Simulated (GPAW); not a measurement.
Consider KClO3 (R3m).

```xyz
5
Lattice="2.9120 1.6812 3.0349 -2.9120 1.6812 3.0349 0.0000 -3.3625 3.0349" Properties=species:S:1:pos:R:3 pbc="T T T"
K     0.0000    0.0000    8.9359
Cl    0.0000    0.0000    4.4534
O     0.0000   -1.3992    5.0208
O    -1.2117    0.6996    5.0208
O     1.2117    0.6996    5.0208
```

Absorber: atom 3, with 1 Cl at 1.51 Å (terminal, site symmetry m). Method: GPAW, LDA, full core hole (charged cell), 10-atom cell with 5.8 Å between holes, 3×3×3 k points, dipole transitions, Gaussian full width 0.9 eV up to 4 eV, rising linearly to 3.5 eV at 25 eV.

Predict the near-edge structure at the O K edge.

Main maxima up to 24 eV above the zero (height): 0.2 eV (5.27), 7.0 eV (1.04), 10.8 eV (1.04) and 19.5 eV (0.97). A K edge sees empty p states on the absorber. The total-energy difference plus the lowest empty eigenvalue puts the zero at 536.18 eV. One term is added: -8.83 eV, since the hole is spin-paired here and a spin-polarised one costs that much less in the free atom (computed apart). The photon energy is then 527.35 eV. The functional and the charged cell's background leave an error in such absolute values: in the free atom LDA prices this hole 4.1 eV below PBE (computed apart), and PBE is itself good to a few eV.

The O K spectrum (energy from the lowest empty level; intensity scaled to a mean of 1 over the first 20 eV; polarised curves are means over the symmetry-equivalent atoms):

```tsv
E (eV)	isotropic	ε ⊥ c	ε ∥ c
-2.0	0.00	0.00	0.00
-1.5	0.00	0.00	0.00
-1.0	0.05	0.06	0.02
-0.5	1.04	1.28	0.57
0.0	4.58	5.62	2.51
0.5	4.26	5.31	2.17
1.0	2.47	3.25	0.92
1.5	2.35	2.64	1.78
2.0	1.31	1.23	1.47
2.5	0.33	0.31	0.39
3.0	0.34	0.30	0.40
3.5	0.45	0.43	0.50
4.0	0.51	0.47	0.58
4.5	0.57	0.46	0.78
5.0	0.64	0.64	0.64
5.5	0.89	1.06	0.55
6.0	0.93	1.14	0.51
6.5	0.97	1.18	0.53
7.0	1.04	1.20	0.70
7.5	0.91	0.98	0.75
8.0	0.78	0.78	0.76
8.5	0.84	0.79	0.93
9.0	0.96	0.88	1.12
9.5	1.00	0.92	1.15
10.0	1.00	0.95	1.11
10.5	1.03	0.97	1.14
11.0	1.04	0.93	1.24
11.5	0.96	0.82	1.26
12.0	0.86	0.69	1.20
12.5	0.77	0.60	1.11
13.0	0.69	0.55	0.98
13.5	0.61	0.52	0.79
14.0	0.55	0.52	0.60
14.5	0.52	0.55	0.45
15.0	0.53	0.61	0.37
15.5	0.57	0.67	0.36
16.0	0.62	0.74	0.39
16.5	0.69	0.80	0.47
17.0	0.76	0.85	0.58
17.5	0.83	0.89	0.71
18.0	0.89	0.92	0.84
18.5	0.94	0.93	0.95
19.0	0.96	0.94	1.01
19.5	0.97	0.95	1.03
20.0	0.97	0.95	1.00
20.5	0.94	0.94	0.94
21.0	0.92	0.93	0.89
21.5	0.90	0.91	0.86
22.0	0.88	0.89	0.85
22.5	0.86	0.87	0.85
23.0	0.84	0.83	0.84
23.5	0.80	0.79	0.82
24.0	0.76	0.75	0.78
24.5	0.71	0.71	0.72
25.0	0.67	0.68	0.65
25.5	0.64	0.66	0.60
26.0	0.62	0.65	0.56
26.5	0.61	0.64	0.54
27.0	0.61	0.64	0.53
27.5	0.60	0.64	0.54
28.0	0.61	0.63	0.56
28.5	0.61	0.62	0.58
29.0	0.62	0.62	0.61
29.5	0.62	0.62	0.63
30.0	0.63	0.62	0.63
30.5	0.63	0.63	0.63
31.0	0.63	0.63	0.62
31.5	0.62	0.63	0.60
32.0	0.61	0.62	0.59
```

The holes are only 5.8 Å apart, so the shape is probably not converged with cell size; no larger cell was run here. The mesh is coarse (0.43 Å⁻¹ between points), so small maxima may be mesh ripples. The structure is a computed Materials Project entry and may be a hypothetical form.

Wall times in the study that this comes from, which may hold more runs than are used here (GPAW, LDA, KClO3, cutoff 500 eV), all on 2 MPI ranks of Arm Neoverse V1, shared host:

| run | atoms | k-mesh | spectrum's k-mesh | empty bands | core hole | runs | wall time |
| --- | --- | --- | --- | --- | --- | --- | --- |
| SCF | 5 | 6×6×6 | – | – | – | 1 | 29 s |
| SCF | 10 | 3×3×3 | – | – | – | 4 | 31 to 43 s each |
| core-level spectrum | 10 | 3×3×3 | 3×3×3 | 109 | FCH | 1 | 2.3 min |
| core-level spectrum | 10 | 3×3×3 | 3×3×3 | 99 | FCH | 1 | 2.2 min |
| core-level spectrum | 10 | 3×3×3 | 3×3×3 | 103 | FCH | 1 | 2.2 min |
| core-level spectrum | 10 | 3×3×3 | 3×3×3 | 115 | FCH | 1 | 2.9 min |

[Banner, clock and machine lines of the logs are left out without a mark of their own.]

[Logs are printed without paths, hosts, clocks, repeated set-up lines and the standing remarks that a program may print on its own settings, such as how far it seeks lower states.]

[Hosts, paths, dates, database ids (printed as entryN), source tags and the programs' standing remarks are cut or masked in the printed files.]

[Lists of maxima count a maximum above −3 eV only where it reaches 4 % of the highest in the window and stands out from its surroundings by 2 % of it (1.5 % where it reaches 55 %); shoulders and weaker maxima are passed over, and of the rest the first, up to two pre-edge ones and the few strongest are named.]
